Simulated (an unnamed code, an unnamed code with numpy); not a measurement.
# InP under biaxial strain, [111] free, part 3 of 3

How do the gap, the valleys and the masses of InP change in a film strained to its substrate, grown along [111]? The cell was relaxed beforehand at this level; its volume lies 2.3 % over that of the starting entry.

unnamed code; DFT r2SCAN, spin-orbit coupling, plane waves, PAW; PAW set soft_1.

So far, gap on the ground-state mesh (eV): step 2 (tight relaxation) 1.00; step 10 (band edges, strain -1 %) 1.04; step 12 (band edges, strain +1 %) 0.867; step 14 (band edges, strain -1.5 %) 1.05; step 16 (band edges, strain +1.5 %) 0.796.

The database entry behind the starting cell differs from later determinations by our own check (0.1 to 0.3 % short, probably kX units), so it need not match the best structure at ambient conditions.

## 18. Band edges, strain -2 %

input.yaml reads:

```yaml
crystal:
  lattice:
    - [0.0630512746, 2.9567091911, 2.9567091911]
    - [2.9567091911, 0.0630512746, 2.9567091911]
    - [2.9567091911, 2.9567091911, 0.0630512746]
  atoms:
    - { symbol: In, position: [-0.0018233369, -0.0018233369, -0.0018233369] }
    - { symbol: P, position: [0.7518233369, 0.7518233369, 0.7518233369] }
kpoints:
  mp_grid: { grid: [6, 6, 6] }
hamiltonian:
  xc: r2scan
  pseudopotentials: { kind: paw_fr, paw: { folder: soft_1 } }
scf:
  occupations: { method: gaussian, width: 0.01 }
  n_extra_bands: 16
output:
  eigenvalues: true
  eigenstates:
    kpoints:
      - [0.0, 0.0, 0.0]
      - [8.0279e-05, 0.003764599, 0.003764599]
      - [0.003764599, 8.0279e-05, 0.003764599]
      - [0.003764599, 0.003764599, 8.0279e-05]
      - [0.00271874, 0.00271874, 0.005323947]
      - [-0.002605207, 0.002605207, 0.0]
      - [0.00271874, 0.005323947, 0.00271874]
      - [-0.002605207, 0.0, 0.002605207]
      [... 98 more points cut here ...]
magnetization:
  noncollinear: true
  spin_orbit: true
checkpoint:
  read: start.run
  write: ck
  compress: false
  write_wavefunctions: false
  write_every: 100000
```

Launch:

```sh
$ dft run input.yaml --threads 4 --pin off --max-ram 9216MiB --backend cpu --events-out ev --progress --plain --runs-dir out
```

Numbers of over 12 decimals in the logs are rounded to 6 here.

Log:

```text
[...]
Crystal: 2 atoms, lattice volume = 50.043 Å³
Basis set: ecut = 500 eV, 1267 PW (Γ), exchange–correlation on 128×128×128 points (64 copies of the dense FFT grid, shifted against one another)
Bands: 34, of which v1, the nominal top of the filled ones, is band 18 counted from 1 (17 counted from 0)
Symmetry: 6 space group operations + 6 with time reversal
[...]
k-point 0: bands = [... 14 lower, 6.9863, 6.9863, 7.0396, 7.0396, 8.0933, 8.0933, 11.0101, 11.0101, ... 12 higher]
  k-point 1: bands = [... 14 lower, 6.4726, 6.4734, 6.6813, 6.6916, 9.0575, 9.0580, 11.4847, 11.6010, ... 12 higher]
  k-point 2: bands = [... 14 lower, 5.9756, 5.9758, 6.1727, 6.1824, 8.8687, 8.8729, 11.9748, 11.9976, ... 12 higher]
  k-point 31: bands = [... 14 lower, 5.9925, 5.9925, 6.1002, 6.1002, 9.1002, 9.1002, 12.1528, 12.1528, ... 12 higher]
[key lines of the parts left out:]
SCF converged after 2 iterations
Magnetization: |M| = 0.0000 μB,  M = (+0.0000, +0.0000, +0.0000) μB
Free energy (F): -6361.905869 eV
Fermi energy:    7.566459 eV
```

The job ended after 35 s (4 threads of Intel Xeon at 2.50GHz (Skylake/Cascade Lake), shared host; peak memory 0.68 GiB; 2.2 min of CPU time).

Principal masses from central differences at 0.008 and 0.03 1/Å; none where several bands meet, where no mass tensor could be fitted or where the gap at the point is too small for a parabola; none for the valence maximum, since another band lies close below it and the curvature changes within a few kT or between the two step lengths. Band extrema:

```csv
band,point,k1,k2,k3,valleys in the zone,degeneracy,E - E_VBM (eV),direct gap there (eV),m1 (m_e),m2 (m_e),m3 (m_e),DOS mass of one valley (m_e),conductivity mass (m_e),non-parabolicity (1/eV)
conduction,Γ,0,0,0,1,2,1.054,1.054,0.0747,0.0866,0.0866,0.0824,0.0822,0.99
valence,Γ,0,0,0,1,2,0,1.054,-,-,-,-,-,-
```

The gap is 1.054 eV, +53 meV against the first member of the series.

## 19. Cell, strain +2 %

The cell differs from the one that the last finished run ended in (a 4.182 → 4.172 Å, b 4.182 → 4.172 Å, c 4.182 → 4.172 Å, α 58.6 → 61.4°, β 58.6 → 61.4°, γ 58.6 → 61.4°).

input.yaml, the sections that differ from step 18:

```yaml
crystal:
  lattice:
    - [-0.0618762695, 2.9498901334, 2.9498901334]
    - [2.9498901334, -0.0618762695, 2.9498901334]
    - [2.9498901334, 2.9498901334, -0.0618762695]
  atoms:
    - { symbol: In, position: [0.0, 0.0, 0.0] }
    - { symbol: P, position: [0.75, 0.75, 0.75] }
scf:
  occupations: { method: gaussian, width: 0.02 }
output:
  forces: true
  stress: true
  eigenvalues: true
relax:
  adjacent_minimum: "off"
  f_tol: 0.001
  max_steps: 60
# kpoints, hamiltonian, magnetization: as in step 18
# checkpoint: removed
```

Log:

```text
[...]
Crystal: 2 atoms, lattice volume = 52.954 Å³
Basis set: ecut = 500 eV, 1351 PW (Γ), exchange–correlation on 128×128×128 points (64 copies of the dense FFT grid, shifted against one another)
Bands: 26, of which v1, the nominal top of the filled ones, is band 18 counted from 1 (17 counted from 0)
[...]
k-point 31: bands = [... 14 lower, 5.1176, 5.1176, 5.2230, 5.2230, 7.6789, 7.6789, 11.1226, 11.1226, ... 4 higher]
--- Relaxed structure (4 steps of the walk, 4 accepted, 0 SCFs on fresh bases) ---
  F+E_penalty+E_count = -6361.90728020 eV   max|allowed force component| = 5.612e-5 eV/Å
  atoms:
    - { symbol: In, position: [0.00165252, 0.00165252, 0.00165252] }
    - { symbol: P, position: [0.748347, 0.748347, 0.748347] }
[key lines of the parts left out:]
SCF converged after 2 iterations
Magnetization: |M| = 0.0000 μB,  M = (+0.0000, +0.0000, +0.0000) μB
Free energy (F): -6361.907280 eV
Fermi energy:    6.708906 eV
P = ⅓ Tr σ = -1.8074 GPa (-18.074 kbar)
```

Run time: 48 s. Hardware: 4 threads; peak memory 0.71 GiB.

With a free strain of -1.14 %, built into this cell, the stress on the free axis is gone.

## 20. Band edges, strain +2 %

input.yaml reads:

```yaml
crystal:
  lattice:
    - [-0.0618762695, 2.9498901334, 2.9498901334]
    - [2.9498901334, -0.0618762695, 2.9498901334]
    - [2.9498901334, 2.9498901334, -0.0618762695]
  atoms:
    - { symbol: In, position: [0.0016525249, 0.0016525249, 0.0016525249] }
    - { symbol: P, position: [0.7483474751, 0.7483474751, 0.7483474751] }
kpoints:
  mp_grid: { grid: [6, 6, 6] }
hamiltonian:
  xc: r2scan
  pseudopotentials: { kind: paw_fr, paw: { folder: soft_1 } }
scf:
  occupations: { method: gaussian, width: 0.01 }
  n_extra_bands: 16
output:
  eigenvalues: true
  eigenstates:
    kpoints:
      - [0.0, 0.0, 0.0]
      - [-7.8783e-05, 0.003755917, 0.003755917]
      - [0.003755917, -7.8783e-05, 0.003755917]
      - [0.003755917, 0.003755917, -7.8783e-05]
      - [0.002600126, 0.002600126, 0.005311668]
      - [-0.002711542, 0.002711542, 0.0]
      - [0.002600126, 0.005311668, 0.002600126]
      - [-0.002711542, 0.0, 0.002711542]
      [... 98 more points cut here ...]
magnetization:
  noncollinear: true
  spin_orbit: true
checkpoint:
  read: start.run
  write: ck
  compress: false
  write_wavefunctions: false
  write_every: 100000
```

Log:

```text
[...]
Crystal: 2 atoms, lattice volume = 52.954 Å³
Basis set: ecut = 500 eV, 1351 PW (Γ), exchange–correlation on 128×128×128 points (64 copies of the dense FFT grid, shifted against one another)
Bands: 34, of which v1, the nominal top of the filled ones, is band 18 counted from 1 (17 counted from 0)
Symmetry: 6 space group operations + 6 with time reversal
[...]
k-point 0: bands = [... 14 lower, 6.1954, 6.1954, 6.3458, 6.3458, 7.0720, 7.0720, 10.3110, 10.3110, ... 12 higher]
  k-point 1: bands = [... 14 lower, 5.8773, 5.8810, 6.0407, 6.0511, 8.2302, 8.2321, 10.7604, 10.8313, ... 12 higher]
  k-point 2: bands = [... 14 lower, 5.4347, 5.4374, 5.5919, 5.6014, 8.1720, 8.1755, 11.3183, 11.3343, ... 12 higher]
  k-point 31: bands = [... 14 lower, 5.1176, 5.1176, 5.2230, 5.2230, 7.6789, 7.6789, 11.1226, 11.1226, ... 12 higher]
[key lines of the parts left out:]
SCF converged after 2 iterations
Magnetization: |M| = 0.0000 μB,  M = (+0.0000, +0.0000, +0.0000) μB
Free energy (F): -6361.907280 eV
Fermi energy:    6.708905 eV
```

Run time: 32 s. Hardware: 4 threads; peak memory 0.7 GiB.

Principal masses from central differences at 0.008 and 0.03 1/Å; none where several bands meet, where no mass tensor could be fitted or where the gap at the point is too small for a parabola; none for the valence maximum, since another band lies close below it and the curvature changes within a few kT or between the two step lengths. Band extrema:

| band | point | k1 | k2 | k3 | valleys in the zone | degeneracy | E - E_VBM (eV) | direct gap there (eV) | m1 (m_e) | m2 (m_e) | m3 (m_e) | DOS mass of one valley (m_e) | conductivity mass (m_e) | non-parabolicity (1/eV) |
| --- | --- | --- | --- | --- | --- | --- | --- | --- | --- | --- | --- | --- | --- | --- |
| conduction | Γ | 0 | 0 | 0 | 1 | 2 | 0.7261 | 0.7261 | 0.0617 | 0.0617 | 0.0642 | 0.0625 | 0.0625 | 1.3 |
| valence | Γ | 0 | 0 | 0 | 1 | 2 | 0 | 0.7261 | - | - | - | - | - | - |

The gap is 0.726 eV, -275 meV against the first member of the series.

## 21. The series

This step: DFT r2SCAN, spin-orbit coupling, plane waves, PAW; PAW set soft_1 (unnamed code with numpy post-processing).

In-plane strain imposed, axis 111 free. Series, by row:

| imposed strain | strain of the first free axis | strain of the second free axis | pressure (GPa) | volume (Å³/atom) | gap (eV) | VBM | CBM | electron conductivity mass (m_e) | hole conductivity mass (m_e) | next valence level below the top (eV) | next conduction valley above the bottom (eV) |
| --- | --- | --- | --- | --- | --- | --- | --- | --- | --- | --- | --- |
| -0.02 | 0.01203 | - | 2.07 | 25.02 | 1.054 | Γ | Γ | 0.0822 | - | 0.0533 | - |
| -0.015 | 0.00896 | - | 1.53 | 25.2 | 1.05 | Γ | Γ | 0.0803 | - | 0.0498 | - |
| -0.01 | 0.006 | - | 1 | 25.38 | 1.038 | Γ | Γ | 0.0781 | - | 0.0429 | - |
| -0.005 | 0.003 | - | 0.49 | 25.56 | 1.022 | Γ | Γ | 0.0758 | - | 0.0282 | - |
| 0 | 0 | - | 0 | 25.74 | 1.001 | Γ | Γ | 0.0734 | 0.6 | - | 0.7654 |
| 0.005 | -0.003 | - | -0.47 | 25.92 | 0.9371 | Γ | Γ | 0.0708 | - | 0.0383 | - |
| 0.01 | -0.00577 | - | -0.94 | 26.11 | 0.8671 | Γ | Γ | 0.068 | - | 0.0775 | - |
| 0.015 | -0.00859 | - | -1.38 | 26.29 | 0.7963 | Γ | Γ | 0.0653 | - | 0.1152 | - |
| 0.02 | -0.01143 | - | -1.81 | 26.48 | 0.7261 | Γ | Γ | 0.0625 | - | 0.1504 | - |

## 22. Summary of results

- strain -2 %: gap 1.054 eV, electron conductivity mass 0.0822 mₑ
- strain -1.5 %: gap 1.050 eV, electron conductivity mass 0.0803 mₑ
- strain -1 %: gap 1.038 eV, electron conductivity mass 0.0781 mₑ
- strain -0.5 %: gap 1.022 eV, electron conductivity mass 0.0758 mₑ
- strain +0 %: gap 1.001 eV, electron conductivity mass 0.0734 mₑ
- strain +0.5 %: gap 0.937 eV, electron conductivity mass 0.0708 mₑ
- strain +1 %: gap 0.867 eV, electron conductivity mass 0.068 mₑ
- strain +1.5 %: gap 0.796 eV, electron conductivity mass 0.0653 mₑ
- strain +2 %: gap 0.726 eV, electron conductivity mass 0.0625 mₑ

In words: Under compression the gap changes by +27 meV for each per cent of compression (line through 5 points, worst residual 6 meV). Under tension the gap changes by -138 meV for each per cent of tension (line through 5 points, worst residual 3 meV). At small strain the free axis responds with -0.59 times the imposed strain. The strain splits the valence top: the next level lies 43 meV below it at -1 % and 78 meV below it at +1 %. The structure type is kept, and no dislocations or phase changes relieve the strain. Valleys keep the names that they have in the unstrained crystal. Masses in the series are curvatures where the edge is a single band and thermal averages where it is degenerate or crowded, so they are not all alike in kind. Semilocal functionals usually give gaps that are too small, and light masses that are too light along with them. The PAW files were made for PBE, whichever functional acts on the valence electrons.

[Launcher and loader lines and one remark on files are left out of these logs.]

[Logs are printed without paths, hosts, clocks, repeated set-up lines and the standing remarks that a program may print on its own settings, such as how far it seeks lower states.]

[Hosts, paths, dates, database ids (printed as entryN), source tags and the programs' standing remarks are cut or masked in the printed files.]
